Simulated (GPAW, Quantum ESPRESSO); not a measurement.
# Near-edge structure at the O K edge of RbHO (P2_1/m), part 2 of 3

Aim: the O K edge of RbHO (P2_1/m) by two routes, a Lanczos recursion (XSpectra) and a sum over empty bands (GPAW), to see which features are robust.

Quantum ESPRESSO 7.5 and GPAW 26.7.0; core-hole supercells, plane-wave PAW LDA.

So far. Step 11 (Excitation energy, O atom 3 (Quantum ESPRESSO)): The total-energy difference is 535.31 eV. With the free-atom term of -8.83 eV for this edge, the photon energy is 526.48 eV. Step 12 (Ground state of the crystal (GPAW)): The mesh shows a gap of 3.00 eV, so the hole is first treated in a charged cell, without the excited electron.

**13. Spectrum without a core hole, O atom 3 (GPAW)**

This cheap baseline ignores the attraction of the hole: it shows the absorber's empty states as they are in the ground state. The data set with a hole of occupation 0 only carries the core orbital.

Input file xas.py:

```python
import numpy as np
from ase import Atoms
from ase.parallel import parprint, paropen
from gpaw import GPAW, PW, FermiDirac, Mixer, MixerDif, setup_paths
from gpaw.test import gen
setup_paths.insert(0, '.')
gen('O', name='nch1s', xcname='LDA', corehole=(1, 0, 0), write_xml=True)
from gpaw.mpi import world
world.barrier()

atoms = Atoms('Rb2O2H2',
    cell=[[4.17235912, 0, 0],
     [0, 4.15620205, 0],
     [-1.45568187, 0, 5.77172594]],
    scaled_positions=[[0.82666324, 0.75, 0.71171869],
     [0.17333676, 0.25, 0.28828131],
     [0.67095847, 0.75, 0.23010741],
     [0.32904153, 0.25, 0.76989259],
     [0.5221511, 0.75, 0.07765031],
     [0.4778489, 0.25, 0.92234969]],
    pbc=True)
atoms.calc = calc = GPAW(legacy_gpaw=True, mode=PW(500, force_complex_dtype=True), xc='LDA', setups={2: 'nch1s'},
    kpts={'size': (6, 6, 5), 'gamma': True}, occupations=FermiDirac(0.02),
    charge=0, mixer=Mixer(0.1, 5, 50), maxiter=150,
    convergence={'density': 0.0001, 'eigenstates': 1e-6}, txt='scf.txt')
energy = atoms.get_potential_energy() + calc.get_reference_energy()
ef = calc.get_fermi_level()
out = dict(energy=energy, fermi=ef, forces=atoms.get_forces().tolist())
parprint(f'all-electron energy {energy:.4f} eV, Fermi level {ef:.4f} eV')
ev = np.array([[calc.get_eigenvalues(k, s) for k in range(len(calc.get_ibz_k_points()))] for s in range(calc.get_number_of_spins())])
out['homo'], out['lumo'], out['counts'] = ev[ev < ef].max(), ev[ev > ef].min(), sorted(set((ev < ef).sum((0, 2)).tolist()))
out['filled'] = (ev[:, 0] < ef).sum(1).tolist()

from ase.units import Ha
from gpaw.xas import dipole_matrix_elements
nb = int(calc.get_number_of_electrons() / 2) + 63
top, nb = nb, nb + 8 + nb // 12
nscf = calc.fixed_density(kpts={'size': (6, 6, 4), 'gamma': True}, nbands=nb,
    convergence={'bands': top, 'eigenstates': 5e-3}, maxiter=60, txt='nscf.txt')
cell = atoms.cell.array
ops = [cell.T @ U.T @ np.linalg.inv(cell.T) for U in nscf.wfs.kd.symmetry.op_scc]
filled = [16]  # bands filled in the ground state, by spin
E = np.arange(-25, 34, 0.1)
fwhm = np.interp(E, [4, 25], [0.9, 3.5])
Y, X, zero, highest = 0, 0, 1e9, 1e9
for spin in range(nscf.get_number_of_spins()):
    wfs = nscf.wfs
    mine = wfs.bd.get_slice()  # this rank's bands
    A = dipole_matrix_elements(wfs.setups[2])
    eps = np.zeros((wfs.kd.nibzkpts, nb))
    d = np.zeros((3, A.shape[1], wfs.kd.nibzkpts, nb), complex)
    for kpt in wfs.kpt_u:
        if kpt.s == spin and 2 in kpt.P_ani:
            eps[kpt.k, mine] = kpt.eps_n * Ha
            d[:, :, kpt.k, mine] = (kpt.weight * wfs.nspins / 2) ** 0.5 * np.inner(A, kpt.P_ani[2])
    world.sum(eps)
    world.sum(d)
    T = np.einsum('amkn,bmkn->abkn', d, d.conj()).real
    T = sum(np.einsum('ai,ijkn,bj->abkn', R, T, R) for R in ops) / len(ops)
    empty = np.ones_like(eps, bool) & (np.arange(nb) >= filled[spin])
    zero, highest = min(zero, eps[empty].min()), min(highest, eps[:, top - 1].min())
    lines = [(eps, T, empty)] if spin == 0 else lines + [(eps, T, empty)]
for eps, T, empty in lines:
    f = np.einsum('aakn->akn', T).reshape(3, -1)
    x = eps.ravel() - zero
    w = np.interp(x, E, fwhm) / 2.35482
    g = np.exp(-0.5 * ((E[:, None] - x) / w) ** 2) / (w * (2 * np.pi) ** 0.5)
    Y = Y + (f * empty.ravel()) @ g.T
    X = X + (f * ~empty.ravel()) @ g.T
out.update(E=E.round(2).tolist(), xas=Y.tolist(), xes=X.tolist(), zero=zero, valid=highest - zero, nk=len(eps), nb=nb)
for i in range(0, len(E), 10):
    parprint(f'{E[i]:7.2f}', *(f'{v:10.3e}' for v in Y[:, i]))
import json
with paropen('out.json', 'w') as f:
    json.dump(out, f)
```

Launch:

```sh
> OMP_NUM_THREADS=1 mpirun -n 4 gpaw python xas.py
```

The O K spectrum, O atom 3, no core hole (energy from the lowest empty level; intensity scaled to a mean of 1 over the first 20 eV; polarised curves are means over the symmetry-equivalent atoms):

```csv
E (eV),isotropic,ε ∥ x,ε ∥ y,ε ∥ z
-2.0,0.00,0.00,0.00,0.00
-1.5,0.00,0.00,0.00,0.00
-1.0,0.00,0.00,0.00,0.00
-0.5,0.00,0.00,0.00,0.00
0.0,0.02,0.01,0.01,0.03
0.5,0.08,0.06,0.06,0.11
1.0,0.17,0.12,0.14,0.25
1.5,0.37,0.25,0.29,0.56
2.0,0.82,0.54,0.61,1.32
2.5,1.35,1.03,1.05,1.98
3.0,1.78,1.85,1.56,1.92
3.5,1.81,1.98,1.74,1.72
4.0,1.16,1.14,1.20,1.15
4.5,0.77,0.73,0.73,0.85
5.0,1.00,1.07,0.95,1.00
5.5,1.34,1.47,1.32,1.24
6.0,1.51,1.50,1.45,1.57
6.5,1.60,1.41,1.64,1.75
7.0,1.48,1.23,1.65,1.55
7.5,1.31,1.20,1.46,1.27
8.0,1.32,1.43,1.27,1.26
8.5,1.30,1.52,1.01,1.37
9.0,1.19,1.33,0.76,1.46
9.5,1.05,1.09,0.61,1.44
10.0,0.95,0.94,0.56,1.35
10.5,0.91,0.83,0.62,1.28
11.0,0.89,0.73,0.69,1.24
11.5,0.85,0.63,0.73,1.19
12.0,0.81,0.57,0.72,1.12
12.5,0.77,0.56,0.67,1.08
13.0,0.74,0.55,0.62,1.04
13.5,0.72,0.56,0.60,1.00
14.0,0.74,0.61,0.65,0.96
14.5,0.82,0.74,0.78,0.95
15.0,0.95,0.94,0.94,0.97
15.5,1.08,1.13,1.07,1.03
16.0,1.17,1.25,1.14,1.11
16.5,1.18,1.25,1.10,1.18
17.0,1.12,1.15,0.99,1.22
17.5,1.04,1.02,0.86,1.23
18.0,0.94,0.88,0.75,1.20
18.5,0.86,0.78,0.69,1.13
19.0,0.80,0.72,0.65,1.04
19.5,0.76,0.68,0.64,0.97
20.0,0.74,0.67,0.65,0.92
20.5,0.74,0.66,0.67,0.89
21.0,0.75,0.67,0.69,0.88
21.5,0.76,0.68,0.72,0.88
22.0,0.77,0.70,0.74,0.87
22.5,0.78,0.72,0.76,0.85
23.0,0.78,0.74,0.77,0.83
23.5,0.78,0.76,0.78,0.81
24.0,0.78,0.77,0.79,0.79
24.5,0.78,0.77,0.79,0.77
25.0,0.78,0.78,0.79,0.77
25.5,0.78,0.78,0.80,0.76
26.0,0.78,0.79,0.80,0.77
26.5,0.79,0.80,0.79,0.77
27.0,0.79,0.81,0.79,0.77
27.5,0.79,0.81,0.78,0.77
28.0,0.78,0.80,0.77,0.76
28.5,0.77,0.80,0.76,0.74
29.0,0.75,0.78,0.75,0.72
29.5,0.73,0.77,0.73,0.69
30.0,0.71,0.75,0.71,0.66
30.5,0.69,0.73,0.69,0.64
31.0,0.67,0.71,0.67,0.62
31.5,0.66,0.70,0.66,0.62
32.0,0.65,0.68,0.65,0.62
```

Main maxima below 24 eV (height): 3.3 eV (1.89), 6.5 eV (1.60) and 16.3 eV (1.18). 

The same matrix elements for filled bands give the O K emission of O atom 3 (ground-state approximation; energy from the lowest empty level, largest value 1):

```csv
E (eV),emission
-24.00,0.00
-23.25,0.00
-22.50,0.00
-21.75,0.00
-21.00,0.00
-20.25,0.01
-19.50,0.02
-18.75,0.00
-18.00,0.00
-17.25,0.00
-16.50,0.00
-15.75,0.00
-15.00,0.00
-14.25,0.00
-13.50,0.00
-12.75,0.00
-12.00,0.01
-11.25,0.00
-10.50,0.00
-9.75,0.00
-9.00,0.00
-8.25,0.01
-7.50,0.19
-6.75,0.32
-6.00,0.03
-5.25,0.00
-4.50,0.09
-3.75,0.86
-3.00,0.53
-2.25,0.02
-1.50,0.00
-0.75,0.00
0.00,0.00
0.75,0.00
1.50,0.00
2.25,0.00
3.00,0.00
```

Emission maxima: -7.0 eV (0.37) and -3.6 eV (1.00).

**14. Reference energy of the supercell (GPAW)**

Total energies of two programs can't be mixed, so the cell and mesh of GPAW's hole run get a reference energy of their own.

Input file scf.py:

```python
import numpy as np
from ase import Atoms
from ase.parallel import parprint, paropen
from gpaw import GPAW, PW, FermiDirac, Mixer, MixerDif, setup_paths
from gpaw.test import gen
setup_paths.insert(0, '.')
gen('O', name='nch1s', xcname='LDA', corehole=(1, 0, 0), write_xml=True)
from gpaw.mpi import world
world.barrier()

atoms = Atoms('Rb4O4H4',
    cell=[[-4.17235912, 4.15620205, 0],
     [-4.17235912, -4.15620205, 0],
     [2.71667724, 0, 5.77172594]],
    scaled_positions=[[0.31752772, 0.56752772, 0.71171869],
     [0.81752773, 0.06752772, 0.71171869],
     [0.18247227, 0.93247227, 0.28828131],
     [0.68247227, 0.43247228, 0.28828131],
     [0.15457447, 0.40457447, 0.23010741],
     [0.65457447, 0.90457447, 0.23010741],
     [0.34542553, 0.09542553, 0.76989259],
     [0.84542553, 0.59542553, 0.76989259],
     [0.15274961, 0.40274961, 0.07765031],
     [0.65274961, 0.90274961, 0.07765031],
     [0.34725039, 0.0972504, 0.92234969],
     [0.84725039, 0.59725039, 0.92234969]],
    pbc=True)
atoms.calc = calc = GPAW(legacy_gpaw=True, mode=PW(500, force_complex_dtype=True), xc='LDA', setups={4: 'nch1s'},
    kpts={'size': (3, 3, 3), 'gamma': True}, occupations=FermiDirac(0.02),
    charge=0, mixer=Mixer(0.1, 5, 50), maxiter=150,
    convergence={'density': 0.0001, 'eigenstates': 1e-6}, txt='scf.txt')
energy = atoms.get_potential_energy() + calc.get_reference_energy()
ef = calc.get_fermi_level()
out = dict(energy=energy, fermi=ef, forces=atoms.get_forces().tolist())
parprint(f'all-electron energy {energy:.4f} eV, Fermi level {ef:.4f} eV')
ev = np.array([[calc.get_eigenvalues(k, s) for k in range(len(calc.get_ibz_k_points()))] for s in range(calc.get_number_of_spins())])
out['homo'], out['lumo'], out['counts'] = ev[ev < ef].max(), ev[ev > ef].min(), sorted(set((ev < ef).sum((0, 2)).tolist()))
out['filled'] = (ev[:, 0] < ef).sum(1).tolist()
import json
with paropen('out.json', 'w') as f:
    json.dump(out, f)
```

Launch:

```sh
> OMP_NUM_THREADS=1 mpirun -n 4 gpaw python scf.py
```

Reference energy: -332243.130 eV with the cores included.

**15. Spectrum with FCH, O atom 3 (GPAW)**

The holes are 5.9 Å apart. The excited electron is left out and a uniform background balances the charge. After the field has converged, empty bands are computed with the density fixed and the dipole matrix elements are summed.

Edit xas.py of step 13 so:

```diff
@@ -6,3 +6,3 @@
 setup_paths.insert(0, '.')
-gen('O', name='nch1s', xcname='LDA', corehole=(1, 0, 0), write_xml=True)
+gen('O', name='fch1s', xcname='LDA', corehole=(1, 0, 1), write_xml=True)
 from gpaw.mpi import world
@@ -10,15 +10,21 @@
 
-atoms = Atoms('Rb2O2H2',
-    cell=[[4.17235912, 0, 0],
-     [0, 4.15620205, 0],
-     [-1.45568187, 0, 5.77172594]],
-    scaled_positions=[[0.82666324, 0.75, 0.71171869],
-     [0.17333676, 0.25, 0.28828131],
-     [0.67095847, 0.75, 0.23010741],
-     [0.32904153, 0.25, 0.76989259],
-     [0.5221511, 0.75, 0.07765031],
-     [0.4778489, 0.25, 0.92234969]],
+atoms = Atoms('Rb4O4H4',
+    cell=[[-4.17235912, 4.15620205, 0],
+     [-4.17235912, -4.15620205, 0],
+     [2.71667724, 0, 5.77172594]],
+    scaled_positions=[[0.31752772, 0.56752772, 0.71171869],
+     [0.81752773, 0.06752772, 0.71171869],
+     [0.18247227, 0.93247227, 0.28828131],
+     [0.68247227, 0.43247228, 0.28828131],
+     [0.15457447, 0.40457447, 0.23010741],
+     [0.65457447, 0.90457447, 0.23010741],
+     [0.34542553, 0.09542553, 0.76989259],
+     [0.84542553, 0.59542553, 0.76989259],
+     [0.15274961, 0.40274961, 0.07765031],
+     [0.65274961, 0.90274961, 0.07765031],
+     [0.34725039, 0.0972504, 0.92234969],
+     [0.84725039, 0.59725039, 0.92234969]],
     pbc=True)
-atoms.calc = calc = GPAW(legacy_gpaw=True, mode=PW(500, force_complex_dtype=True), xc='LDA', setups={2: 'nch1s'},
-    kpts={'size': (6, 6, 5), 'gamma': True}, occupations=FermiDirac(0.02),
+atoms.calc = calc = GPAW(legacy_gpaw=True, mode=PW(500, force_complex_dtype=True), xc='LDA', setups={4: 'fch1s'},
+    kpts={'size': (3, 3, 3), 'gamma': True}, occupations=FermiDirac(0.02),
     charge=0, mixer=Mixer(0.1, 5, 50), maxiter=150,
@@ -35,5 +41,5 @@
 from gpaw.xas import dipole_matrix_elements
-nb = int(calc.get_number_of_electrons() / 2) + 63
+nb = int(calc.get_number_of_electrons() / 2) + 122
 top, nb = nb, nb + 8 + nb // 12
-nscf = calc.fixed_density(kpts={'size': (6, 6, 4), 'gamma': True}, nbands=nb,
+nscf = calc.fixed_density(kpts={'size': (4, 4, 4), 'gamma': True}, nbands=nb,
     convergence={'bands': top, 'eigenstates': 5e-3}, maxiter=60, txt='nscf.txt')
@@ -41,4 +47,4 @@
 ops = [cell.T @ U.T @ np.linalg.inv(cell.T) for U in nscf.wfs.kd.symmetry.op_scc]
-filled = [16]  # bands filled in the ground state, by spin
-E = np.arange(-25, 34, 0.1)
+filled = [32]  # bands filled in the ground state, by spin
+E = np.arange(-6, 34, 0.1)
 fwhm = np.interp(E, [4, 25], [0.9, 3.5])
@@ -48,3 +54,3 @@
     mine = wfs.bd.get_slice()  # this rank's bands
-    A = dipole_matrix_elements(wfs.setups[2])
+    A = dipole_matrix_elements(wfs.setups[4])
     eps = np.zeros((wfs.kd.nibzkpts, nb))
@@ -52,5 +58,5 @@
     for kpt in wfs.kpt_u:
-        if kpt.s == spin and 2 in kpt.P_ani:
+        if kpt.s == spin and 4 in kpt.P_ani:
             eps[kpt.k, mine] = kpt.eps_n * Ha
-            d[:, :, kpt.k, mine] = (kpt.weight * wfs.nspins / 2) ** 0.5 * np.inner(A, kpt.P_ani[2])
+            d[:, :, kpt.k, mine] = (kpt.weight * wfs.nspins / 2) ** 0.5 * np.inner(A, kpt.P_ani[4])
     world.sum(eps)
```

Launch:

```sh
> OMP_NUM_THREADS=1 mpirun -n 4 gpaw python xas.py
```

The O K spectrum, O atom 3, full core hole (charged cell) (energy from the lowest empty level; intensity scaled to a mean of 1 over the first 20 eV; polarised curves are means over the symmetry-equivalent atoms):

```csv
E (eV),isotropic,ε ∥ x,ε ∥ y,ε ∥ z
-2.0,0.00,0.00,0.00,0.00
-1.4,0.00,0.00,0.00,0.00
-0.8,0.00,0.00,0.00,0.00
-0.2,0.04,0.02,0.00,0.10
0.4,0.41,0.24,0.03,0.97
1.0,1.60,0.88,0.07,3.86
1.6,1.44,0.79,0.09,3.46
2.2,1.00,0.81,0.70,1.49
2.8,1.71,1.70,1.68,1.75
3.4,1.64,1.76,1.60,1.56
4.0,1.24,1.11,1.19,1.42
4.6,0.84,0.64,0.74,1.13
5.2,1.17,1.21,0.88,1.41
5.8,1.59,1.58,1.39,1.81
6.4,1.37,1.21,1.30,1.60
7.0,1.06,0.91,1.07,1.18
7.6,0.96,0.92,0.81,1.16
8.2,1.09,1.14,0.60,1.54
8.8,1.11,1.11,0.51,1.71
9.4,0.91,0.82,0.45,1.45
10.0,0.73,0.65,0.46,1.09
10.6,0.70,0.62,0.58,0.89
11.2,0.73,0.59,0.75,0.84
11.8,0.75,0.58,0.84,0.85
12.4,0.76,0.60,0.82,0.86
13.0,0.76,0.65,0.77,0.85
13.6,0.77,0.71,0.75,0.84
14.2,0.82,0.80,0.81,0.86
14.8,0.93,0.94,0.91,0.94
15.4,1.03,1.07,0.97,1.05
16.0,1.06,1.10,0.96,1.12
16.6,1.01,1.02,0.89,1.13
17.2,0.91,0.87,0.79,1.08
17.8,0.81,0.75,0.70,0.99
18.4,0.75,0.68,0.66,0.90
19.0,0.72,0.66,0.66,0.83
19.6,0.71,0.67,0.68,0.79
20.2,0.73,0.69,0.71,0.78
20.8,0.75,0.72,0.75,0.78
21.4,0.77,0.75,0.79,0.78
22.0,0.79,0.78,0.82,0.77
22.6,0.81,0.81,0.86,0.75
23.2,0.81,0.84,0.88,0.72
23.8,0.81,0.85,0.88,0.71
24.4,0.81,0.85,0.87,0.70
25.0,0.80,0.84,0.85,0.71
25.6,0.79,0.82,0.83,0.72
26.2,0.78,0.80,0.80,0.73
26.8,0.76,0.78,0.78,0.73
27.4,0.75,0.77,0.75,0.73
28.0,0.73,0.75,0.72,0.72
28.6,0.71,0.73,0.70,0.70
29.2,0.69,0.71,0.67,0.68
29.8,0.66,0.69,0.65,0.65
30.4,0.64,0.67,0.62,0.63
31.0,0.63,0.65,0.60,0.63
31.6,0.62,0.64,0.60,0.64
```

Main maxima below 24 eV (height): 1.3 eV (1.88), 3.0 eV (1.75), 5.9 eV (1.60), 8.5 eV (1.14), 15.9 eV (1.06) and 23.5 eV (0.82). 

The hole costs E(hole) − E(ground) = 530.58 eV, and the lowest empty level of the hole cell on the spectrum's mesh lies at 4.00 eV, which puts the zero at 534.58 eV. With the free-atom term of -8.83 eV for this edge, the photon energy is 525.75 eV.

[end of part 2 of 3]

[Logs are printed without paths, hosts, clocks, repeated set-up lines and the standing remarks that a program may print on its own settings, such as how far it seeks lower states.]

[Hosts, paths, dates, database ids (printed as entryN), source tags and the programs' standing remarks are cut or masked in the printed files.]

[Lists of maxima count a maximum above −3 eV only where it reaches 4 % of the highest in the window and stands out from its surroundings by 2 % of it (1.5 % where it reaches 55 %); shoulders and weaker maxima are passed over, and of the rest the first, up to two pre-edge ones and the few strongest are named.]
